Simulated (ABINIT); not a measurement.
# Converging GW for CdTe (F-43m) in ABINIT, part 2 of 2

What does each rung of G0W0 on CdTe (F-43m) cost, and what does it buy?

ABINIT 10.8.3; PBE and many-body steps on it, plane waves. Known limits of the many-body steps: not at the basis limit; mesh may overstate the screening; no spin-orbit coupling; coarse k mesh.

So far. Step 3 (Screening, 4×4×4 mesh, 83 bands, screening to 68.6 eV): Local fields lower ε∞ by 5 %. Step 4 (83 bands, 68.6 eV): The gap on the mesh goes from 0.77 eV to 1.51 eV, a correction of +0.74 eV.

### Step 6. 116 bands, 90.6 eV

This step: G0W0 on PBE, plane waves, norm-conserving pseudopotentials.

File run.abi:

```
acell 3*1.0 Angstrom
rprim 
  0.000000000000 3.240000000000 3.240000000000
  3.240000000000 0.000000000000 3.240000000000
  3.240000000000 3.240000000000 0.000000000000
ntypat 2
znucl 48 52
natom 2
typat 1 2
xred 
  0.000000000000 0.000000000000 0.000000000000
  0.250000000000 0.250000000000 0.250000000000
pp_dirpath "pseudos"
pseudos "Cd.upf, Te.upf"
ecut 47
ngkpt 4 4 4
nshiftk 1
shiftk 0 0 0
kptopt 1
chksymbreak 0
istwfk *1
occopt 1
irdwfk 1
optdriver 4
nband 116
gwcalctyp 0
ecutsigx 47
symsigma 1
nkptgw 3
kptgw 
  0.0000000000 0.0000000000 0.0000000000
  0.5000000000 0.0000000000 0.0000000000
  0.5000000000 0.5000000000 0.0000000000
bdgw 
  20 26
  21 25
  21 24
ecuteps 3.33
irdscr 1
ppmodel 1
indata_prefix "in"
outdata_prefix "out"
tmpdata_prefix "tmp"
```

Started as:

```bash
> OMP_NUM_THREADS=1 mpirun -n 4 abinit run.abi > log
```

Numbers of over 12 decimals in the logs are rounded to 6 here.

Log:

```text
.Version 10.8.3 of ABINIT. v10.8.2 released Aug 2026.

 Symmetries : space group F-4 3 m (#216); Bravais cF (face-center cubic)
[... echo of the input left out ...]
== DATASET  1 ==================================================================
-   mpi_nproc: 4, omp_nthreads: 1 (-1 if OMP is not activated)

--- !DatasetInfo
iteration_state: {dtset: 1, }
dimensions: {natom: 2, nkpt: 8, mband: 116, nsppol: 1, nspinor: 1, nspden: 1, mpw: 7120, }
cutoff_energies: {ecut:  47.0, pawecutdg:  -1.0, }
electrons: {nelect:   4.40000000E+01, charge:   0.00000000E+00, occopt:   1.00000000E+00, tsmear:   1.00000000E-02, }

 SIGMA: Calculation of the GW corrections

 Based on a program developped by R.W. Godby, V. Olevano, G. Onida, and L. Reining.
 Incorporated in ABINIT by V. Olevano, G.-M. Rignanese, and M. Torrent.
.Using double precision arithmetic ; gwpc =  8

[... cell and pseudopotentials left out ...]
--------------------------------------------------------------------------------

 ==== K-mesh for the wavefunctions ====
 Number of points in the irreducible wedge :     8
[... list of points left out ...]
 Together with 24 symmetry operations and time-reversal symmetry
 yields    64 points in the full Brillouin Zone.

 ==== Q-mesh for screening function ====
 Number of points in the irreducible wedge :     8
[... list of points left out ...]
 Together with 24 symmetry operations and time-reversal symmetry
 yields    64 points in the full Brillouin Zone.

 vcoul_init : cutoff-mode = AUXILIARY_FUNCTION
 q-points for optical limit:   1
     1)      0.000010    0.000020    0.000030
 setmesh: FFT mesh size selected  =    54x   54x   54
          total number of points  =       157464

 Number of electrons calculated from density =   44.0000; Expected =   44.0000
[...]
number of plane-waves for wavefunctions          7119
 number of bands                                   116
 number of q-points in IBZ                           8
 number of frequencies                               2
 number of real frequencies                          1
 number of imag frequencies                          1

 matrix elements of self-energy operator (all in [eV])

 Perturbative Calculation

--- !SelfEnergy_ee
iteration_state: {dtset: 1, }
kpoint     : [   0.000,    0.000,    0.000, ]
spin       : 1
KS_gap     :    0.770
QP_gap     :    1.523
Delta_QP_KS:    0.753
data: !SigmaeeData |
     Band     E0 <VxcDFT>   SigX SigC(E0)      Z dSigC/dE  Sig(E)    E-E0       E
       20   5.394 -14.421 -16.441   1.508   0.800  -0.250 -14.831  -0.410   4.984
       21   5.394 -14.421 -16.441   1.508   0.800  -0.250 -14.831  -0.410   4.984
       22   5.394 -14.421 -16.441   1.508   0.800  -0.250 -14.831  -0.410   4.984
[...]
--- !SelfEnergy_ee
iteration_state: {dtset: 1, }
kpoint     : [   0.500,    0.000,    0.000, ]
spin       : 1
KS_gap     :    2.597
QP_gap     :    3.376
Delta_QP_KS:    0.779
data: !SigmaeeData |
     Band     E0 <VxcDFT>   SigX SigC(E0)      Z dSigC/dE  Sig(E)    E-E0       E
[...]
--- !SelfEnergy_ee
iteration_state: {dtset: 1, }
kpoint     : [   0.500,    0.500,    0.000, ]
spin       : 1
KS_gap     :    4.477
QP_gap     :    5.019
Delta_QP_KS:    0.542
data: !SigmaeeData |
     Band     E0 <VxcDFT>   SigX SigC(E0)      Z dSigC/dE  Sig(E)    E-E0       E
[...]
23   8.011  -8.700  -5.268  -3.550   0.821  -0.217  -8.797  -0.098   7.913
       24   8.075 -10.930  -7.102  -3.587   0.812  -0.232 -10.734   0.196   8.271

== END DATASET(S) ==============================================================
================================================================================

 -outvars: echo values of variables after computation  --------
           etotal      0.0000000000E+00
            nband         116
             nkpt           8
          spgroup         216
 [... the other variables as echoed above ...]

 Calculation completed.
```

Wall time 13 s (4 MPI ranks of Arm Neoverse V1, shared host); peak memory 1.2 GiB; 51 s of CPU time.

Numbers from this step:

| Item | Value |
| --- | --- |
| G0W0 gap on the points computed | 1.523 eV |
| starting gap on the mesh | 0.7704 eV |
| k of the valence top | 0, 0, 0 |
| k of the conduction bottom | 0, 0, 0 |
| Z at the valence top | 0.8 |
| Z at the conduction bottom | 0.812 |
| least direct G0W0 gap on the computed points | 1.523 eV |

Against G0W0 in ABINIT (4×4×4 mesh, 83 bands, screening to 68.6 eV, Godby-Needs plasmon pole), the gap moves by +0.013 eV.

### Step 7. Screening, 4×4×4 mesh, 167 bands, screening to 120.8 eV

This step: RPA screening on PBE, plane waves, norm-conserving pseudopotentials.

Edit run.abi of step 6 so:

```diff
@@ -23,19 +23,8 @@
 irdwfk 1
-optdriver 4
-nband 116
-gwcalctyp 0
-ecutsigx 47
-symsigma 1
-nkptgw 3
-kptgw 
-  0.0000000000 0.0000000000 0.0000000000
-  0.5000000000 0.0000000000 0.0000000000
-  0.5000000000 0.5000000000 0.0000000000
-bdgw 
-  20 26
-  21 25
-  21 24
-ecuteps 3.33
-irdscr 1
-ppmodel 1
+optdriver 3
+nband 167
+ecuteps 4.44
+inclvkb 2
+awtr 1
+symchi 1
 indata_prefix "in"
```

Log:

```text
.Version 10.8.3 of ABINIT. v10.8.2 released Aug 2026.

 Symmetries : space group F-4 3 m (#216); Bravais cF (face-center cubic)
[... echo of the input left out ...]
== DATASET  1 ==================================================================
-   mpi_nproc: 4, omp_nthreads: 1 (-1 if OMP is not activated)

--- !DatasetInfo
iteration_state: {dtset: 1, }
dimensions: {natom: 2, nkpt: 8, mband: 167, nsppol: 1, nspinor: 1, nspden: 1, mpw: 7120, }
cutoff_energies: {ecut:  47.0, pawecutdg:  -1.0, }
[...]
--------------------------------------------------------------------------------
[... chi0 elements left out ...]
 For q-point:  0.000010 0.000020 0.000030
  dielectric constant =  25.8505
  dielectric constant without local fields =  27.0547

  Average fulfillment of the sum rule on Im[epsilon] for q-point    1 :     67.44  [%]
[... wings left out ...]
  q-point number  2        q = ( 0.250000, 0.000000, 0.000000) [r.l.u.]
--------------------------------------------------------------------------------
[... chi0 elements left out ...]
  Average fulfillment of the sum rule on Im[epsilon] for q-point    2 :     76.93  [%]

 [... 6 further q-points ...]
```

The job ended after 2.2 min (4 MPI ranks; peak memory 2 GiB).

Numbers from this step:

| Item | Value |
| --- | --- |
| ε∞ with local fields, on this mesh, along the program's q direction | 25.85 |
| the same without local fields | 27.05 |
| plasma frequency | 29.86 eV |
| plane waves in the screening matrix | 181 |

### Step 8. 167 bands, 120.8 eV

This step: G0W0 on PBE, plane waves, norm-conserving pseudopotentials.

Edit run.abi of step 7 so:

```diff
@@ -23,8 +23,19 @@
 irdwfk 1
-optdriver 3
+optdriver 4
 nband 167
+gwcalctyp 0
+ecutsigx 47
+symsigma 1
+nkptgw 3
+kptgw 
+  0.0000000000 0.0000000000 0.0000000000
+  0.5000000000 0.0000000000 0.0000000000
+  0.5000000000 0.5000000000 0.0000000000
+bdgw 
+  20 26
+  21 25
+  21 24
 ecuteps 4.44
-inclvkb 2
-awtr 1
-symchi 1
+irdscr 1
+ppmodel 1
 indata_prefix "in"
```

Log:

```text
.Version 10.8.3 of ABINIT. v10.8.2 released Aug 2026.

 Symmetries : space group F-4 3 m (#216); Bravais cF (face-center cubic)
[... echo of the input left out ...]
== DATASET  1 ==================================================================
-   mpi_nproc: 4, omp_nthreads: 1 (-1 if OMP is not activated)

--- !DatasetInfo
iteration_state: {dtset: 1, }
dimensions: {natom: 2, nkpt: 8, mband: 167, nsppol: 1, nspinor: 1, nspden: 1, mpw: 7120, }
cutoff_energies: {ecut:  47.0, pawecutdg:  -1.0, }
[...]
Band     E0 <VxcDFT>   SigX SigC(E0)      Z dSigC/dE  Sig(E)    E-E0       E
[...]
23   8.011  -8.700  -5.268  -3.632   0.822  -0.216  -8.864  -0.165   7.846
       24   8.075 -10.930  -7.102  -3.716   0.811  -0.233 -10.839   0.091   8.166

== END DATASET(S) ==============================================================
================================================================================

 -outvars: echo values of variables after computation  --------
           etotal      0.0000000000E+00
            nband         167
             nkpt           8
          spgroup         216
 [... the other variables as echoed above ...]

 Calculation completed.
```

The job ended after 21 s (4 MPI ranks; peak memory 1.6 GiB; 83 s of CPU time).

This step gave:

| Property | Result |
| --- | --- |
| G0W0 gap on the points computed | 1.543 eV |
| starting gap on the mesh | 0.7704 eV |
| k of the valence top | 0, 0, 0 |
| k of the conduction bottom | 0, 0, 0 |
| least direct G0W0 gap on the computed points | 1.543 eV |

Against G0W0 in ABINIT (4×4×4 mesh, 116 bands, screening to 90.6 eV, Godby-Needs plasmon pole), the gap moves by +0.020 eV.

### Step 9. Screening, 4×4×4 mesh, 237 bands, screening to 157 eV

This step: RPA screening on PBE, plane waves, norm-conserving pseudopotentials.

Edit run.abi of step 8 so:

```diff
@@ -23,19 +23,8 @@
 irdwfk 1
-optdriver 4
-nband 167
-gwcalctyp 0
-ecutsigx 47
-symsigma 1
-nkptgw 3
-kptgw 
-  0.0000000000 0.0000000000 0.0000000000
-  0.5000000000 0.0000000000 0.0000000000
-  0.5000000000 0.5000000000 0.0000000000
-bdgw 
-  20 26
-  21 25
-  21 24
-ecuteps 4.44
-irdscr 1
-ppmodel 1
+optdriver 3
+nband 237
+ecuteps 5.77
+inclvkb 2
+awtr 1
+symchi 1
 indata_prefix "in"
```

Log:

```text
.Version 10.8.3 of ABINIT. v10.8.2 released Aug 2026.

 Symmetries : space group F-4 3 m (#216); Bravais cF (face-center cubic)
[... echo of the input left out ...]
== DATASET  1 ==================================================================
-   mpi_nproc: 4, omp_nthreads: 1 (-1 if OMP is not activated)

--- !DatasetInfo
iteration_state: {dtset: 1, }
dimensions: {natom: 2, nkpt: 8, mband: 237, nsppol: 1, nspinor: 1, nspden: 1, mpw: 7120, }
cutoff_energies: {ecut:  47.0, pawecutdg:  -1.0, }
[...]
--------------------------------------------------------------------------------
[... chi0 elements left out ...]
 For q-point:  0.000010 0.000020 0.000030
  dielectric constant =  25.8280
  dielectric constant without local fields =  27.0569

  Average fulfillment of the sum rule on Im[epsilon] for q-point    1 :     73.96  [%]
[... wings left out ...]
  q-point number  2        q = ( 0.250000, 0.000000, 0.000000) [r.l.u.]
--------------------------------------------------------------------------------
[... chi0 elements left out ...]
  Average fulfillment of the sum rule on Im[epsilon] for q-point    2 :     81.42  [%]

 [... 6 further q-points ...]
```

The job ended after 3.8 min (4 MPI ranks; peak memory 2.5 GiB).

Numbers from this step:

* ε∞ with local fields, on this mesh, along the program's q direction: 25.83
* the same without local fields: 27.06
* plasma frequency: 29.86 eV
* plane waves in the screening matrix: 307

### Step 10. 237 bands, 157 eV

This step: G0W0 on PBE, plane waves, norm-conserving pseudopotentials.

Edit run.abi of step 9 so:

```diff
@@ -23,8 +23,19 @@
 irdwfk 1
-optdriver 3
+optdriver 4
 nband 237
+gwcalctyp 0
+ecutsigx 47
+symsigma 1
+nkptgw 3
+kptgw 
+  0.0000000000 0.0000000000 0.0000000000
+  0.5000000000 0.0000000000 0.0000000000
+  0.5000000000 0.5000000000 0.0000000000
+bdgw 
+  20 26
+  21 25
+  21 24
 ecuteps 5.77
-inclvkb 2
-awtr 1
-symchi 1
+irdscr 1
+ppmodel 1
 indata_prefix "in"
```

Log:

```text
.Version 10.8.3 of ABINIT. v10.8.2 released Aug 2026.

 Symmetries : space group F-4 3 m (#216); Bravais cF (face-center cubic)
[... echo of the input left out ...]
== DATASET  1 ==================================================================
-   mpi_nproc: 4, omp_nthreads: 1 (-1 if OMP is not activated)

--- !DatasetInfo
iteration_state: {dtset: 1, }
dimensions: {natom: 2, nkpt: 8, mband: 237, nsppol: 1, nspinor: 1, nspden: 1, mpw: 7120, }
cutoff_energies: {ecut:  47.0, pawecutdg:  -1.0, }
[...]
Band     E0 <VxcDFT>   SigX SigC(E0)      Z dSigC/dE  Sig(E)    E-E0       E
[...]
23   8.011  -8.700  -5.268  -3.677   0.822  -0.216  -8.902  -0.202   7.809
       24   8.075 -10.930  -7.102  -3.805   0.811  -0.233 -10.911   0.019   8.094

== END DATASET(S) ==============================================================
================================================================================

 -outvars: echo values of variables after computation  --------
           etotal      0.0000000000E+00
            nband         237
             nkpt           8
          spgroup         216
 [... the other variables as echoed above ...]

 Calculation completed.
```

The job ended after 55 s (4 MPI ranks; peak memory 2.2 GiB; 3.7 min of CPU time).

Numbers from this step:

```yaml
g0w0_gap_on_the_points_computed: 1.547 eV
starting_gap_on_the_mesh: 0.7704 eV
k_of_the_valence_top: 0, 0, 0
k_of_the_conduction_bottom: 0, 0, 0
least_direct_g0w0_gap_on_the_computed_points: 1.547 eV
```

Against G0W0 in ABINIT (4×4×4 mesh, 167 bands, screening to 120.8 eV, Godby-Needs plasmon pole), the gap moves by +0.004 eV.

### Step 11. Screening, 4×4×4 mesh, 334 bands, screening to 201.4 eV

This step: RPA screening on PBE, plane waves, norm-conserving pseudopotentials.

Edit run.abi of step 10 so:

```diff
@@ -23,19 +23,8 @@
 irdwfk 1
-optdriver 4
-nband 237
-gwcalctyp 0
-ecutsigx 47
-symsigma 1
-nkptgw 3
-kptgw 
-  0.0000000000 0.0000000000 0.0000000000
-  0.5000000000 0.0000000000 0.0000000000
-  0.5000000000 0.5000000000 0.0000000000
-bdgw 
-  20 26
-  21 25
-  21 24
-ecuteps 5.77
-irdscr 1
-ppmodel 1
+optdriver 3
+nband 334
+ecuteps 7.4
+inclvkb 2
+awtr 1
+symchi 1
 indata_prefix "in"
```

Log:

```text
.Version 10.8.3 of ABINIT. v10.8.2 released Aug 2026.

 Symmetries : space group F-4 3 m (#216); Bravais cF (face-center cubic)
[... echo of the input left out ...]
== DATASET  1 ==================================================================
-   mpi_nproc: 4, omp_nthreads: 1 (-1 if OMP is not activated)

--- !DatasetInfo
iteration_state: {dtset: 1, }
dimensions: {natom: 2, nkpt: 8, mband: 334, nsppol: 1, nspinor: 1, nspden: 1, mpw: 7120, }
cutoff_energies: {ecut:  47.0, pawecutdg:  -1.0, }
[...]
--------------------------------------------------------------------------------
[... chi0 elements left out ...]
 For q-point:  0.000010 0.000020 0.000030
  dielectric constant =  25.8133
  dielectric constant without local fields =  27.0576

  Average fulfillment of the sum rule on Im[epsilon] for q-point    1 :     79.15  [%]
[... wings left out ...]
  q-point number  2        q = ( 0.250000, 0.000000, 0.000000) [r.l.u.]
--------------------------------------------------------------------------------
[... chi0 elements left out ...]
  Average fulfillment of the sum rule on Im[epsilon] for q-point    2 :     84.66  [%]

 [... 6 further q-points ...]
```

The job ended after 8.7 min (4 MPI ranks; peak memory 4 GiB; 35 min of CPU time).

This step gave:

```
ε∞ with local fields, on this mesh, along the program's q direction : 25.81
the same without local fields                                       : 27.06
plasma frequency                                                    : 29.86 eV
plane waves in the screening matrix                                 : 459
```

### Step 12. 334 bands, 201.4 eV

This step: G0W0 on PBE, plane waves, norm-conserving pseudopotentials.

Edit run.abi of step 11 so:

```diff
@@ -23,8 +23,19 @@
 irdwfk 1
-optdriver 3
+optdriver 4
 nband 334
+gwcalctyp 0
+ecutsigx 47
+symsigma 1
+nkptgw 3
+kptgw 
+  0.0000000000 0.0000000000 0.0000000000
+  0.5000000000 0.0000000000 0.0000000000
+  0.5000000000 0.5000000000 0.0000000000
+bdgw 
+  20 26
+  21 25
+  21 24
 ecuteps 7.4
-inclvkb 2
-awtr 1
-symchi 1
+irdscr 1
+ppmodel 1
 indata_prefix "in"
```

Log:

```text
.Version 10.8.3 of ABINIT. v10.8.2 released Aug 2026.

 Symmetries : space group F-4 3 m (#216); Bravais cF (face-center cubic)
[... echo of the input left out ...]
== DATASET  1 ==================================================================
-   mpi_nproc: 4, omp_nthreads: 1 (-1 if OMP is not activated)

--- !DatasetInfo
iteration_state: {dtset: 1, }
dimensions: {natom: 2, nkpt: 8, mband: 334, nsppol: 1, nspinor: 1, nspden: 1, mpw: 7120, }
cutoff_energies: {ecut:  47.0, pawecutdg:  -1.0, }
[...]
Band     E0 <VxcDFT>   SigX SigC(E0)      Z dSigC/dE  Sig(E)    E-E0       E
[...]
23   8.011  -8.700  -5.268  -3.708   0.822  -0.216  -8.927  -0.227   7.784
       24   8.075 -10.930  -7.102  -3.861   0.810  -0.234 -10.956  -0.026   8.049

== END DATASET(S) ==============================================================
================================================================================

 -outvars: echo values of variables after computation  --------
           etotal      0.0000000000E+00
            nband         334
             nkpt           8
          spgroup         216
 [... the other variables as echoed above ...]

 Calculation completed.
```

The job ended after 2.6 min (4 MPI ranks; peak memory 3.8 GiB; 10 min of CPU time).

Numbers from this step:

```
G0W0 gap on the points computed              : 1.548 eV
starting gap on the mesh                     : 0.7704 eV
k of the valence top                         : 0, 0, 0
k of the conduction bottom                   : 0, 0, 0
least direct G0W0 gap on the computed points : 1.548 eV
```

Against G0W0 in ABINIT (4×4×4 mesh, 237 bands, screening to 157 eV, Godby-Needs plasmon pole), the gap moves by +0.001 eV.

### Step 13. Side by side

Times are wall times on 4 MPI ranks of Arm Neoverse V1, shared host, good to a factor of about two. A run's time includes the screening step that it read.

```tsv
run	mesh	bands	screening cutoff (eV)	DFT gap (eV)	gap on the mesh (eV)	direct (eV)	ε∞ used	time
83 bands, 68.6 eV	4×4×4	83	68.6	0.770	1.510	1.510	25.79	62 s
116 bands, 90.6 eV	4×4×4	116	90.6	0.770	1.523	1.523	25.84	95 s
167 bands, 120.8 eV	4×4×4	167	120.8	0.770	1.543	1.543	25.85	2.5 min
237 bands, 157 eV	4×4×4	237	157	0.770	1.547	1.547	25.83	4.7 min
334 bands, 201.4 eV	4×4×4	334	201.4	0.770	1.548	1.548	25.81	11 min
```

### Step 14. What came out

* 83 bands, 68.6 eV: 1.510 eV
* 116 bands, 90.6 eV: 1.523 eV
* 167 bands, 120.8 eV: 1.543 eV
* 237 bands, 157 eV: 1.547 eV
* 334 bands, 201.4 eV: 1.548 eV
* known limits: not at the basis limit; mesh may overstate the screening; no spin-orbit coupling; coarse k mesh

From the first rung to the last the gap moves by +0.04 eV for 11 times the time. In the G0W0 runs levels were corrected at 3 k points alone, so a gap called «on the mesh» is the least over those, and an edge elsewhere would be missed. The 4×4×4 mesh is coarse for this cell, which bears on the long-range parts of exchange and screening. The RPA ε∞ on this mesh reaches over 25; with a narrow direct gap a coarse mesh can overstate it, and the correction is then too small. The many-body steps are scalar-relativistic: spin-orbit coupling is not in them.

[Paths, hosts, dates, memory and timing lines, banners, echoed tables and standing remarks are left out of the program output.]

[Logs are printed without paths, hosts, clocks, repeated set-up lines and the standing remarks that a program may print on its own settings, such as how far it seeks lower states.]

[Runs of the session that timed out or met a known fault of the program may be left out.]

[Hosts, paths, dates, database ids (printed as entryN), source tags and the programs' standing remarks are cut or masked in the printed files.]

[G0W0 gaps are taken among the corrected bands and points alone; a level outside them can change the order at an edge.]

[Where the unnamed code stands beside ABINIT at settings called matched, ABINIT's density can come from a denser mesh and the files from another edition; pairs whose starting gaps differed by over 0.03 eV were left out, so agreement reads better than it is.]
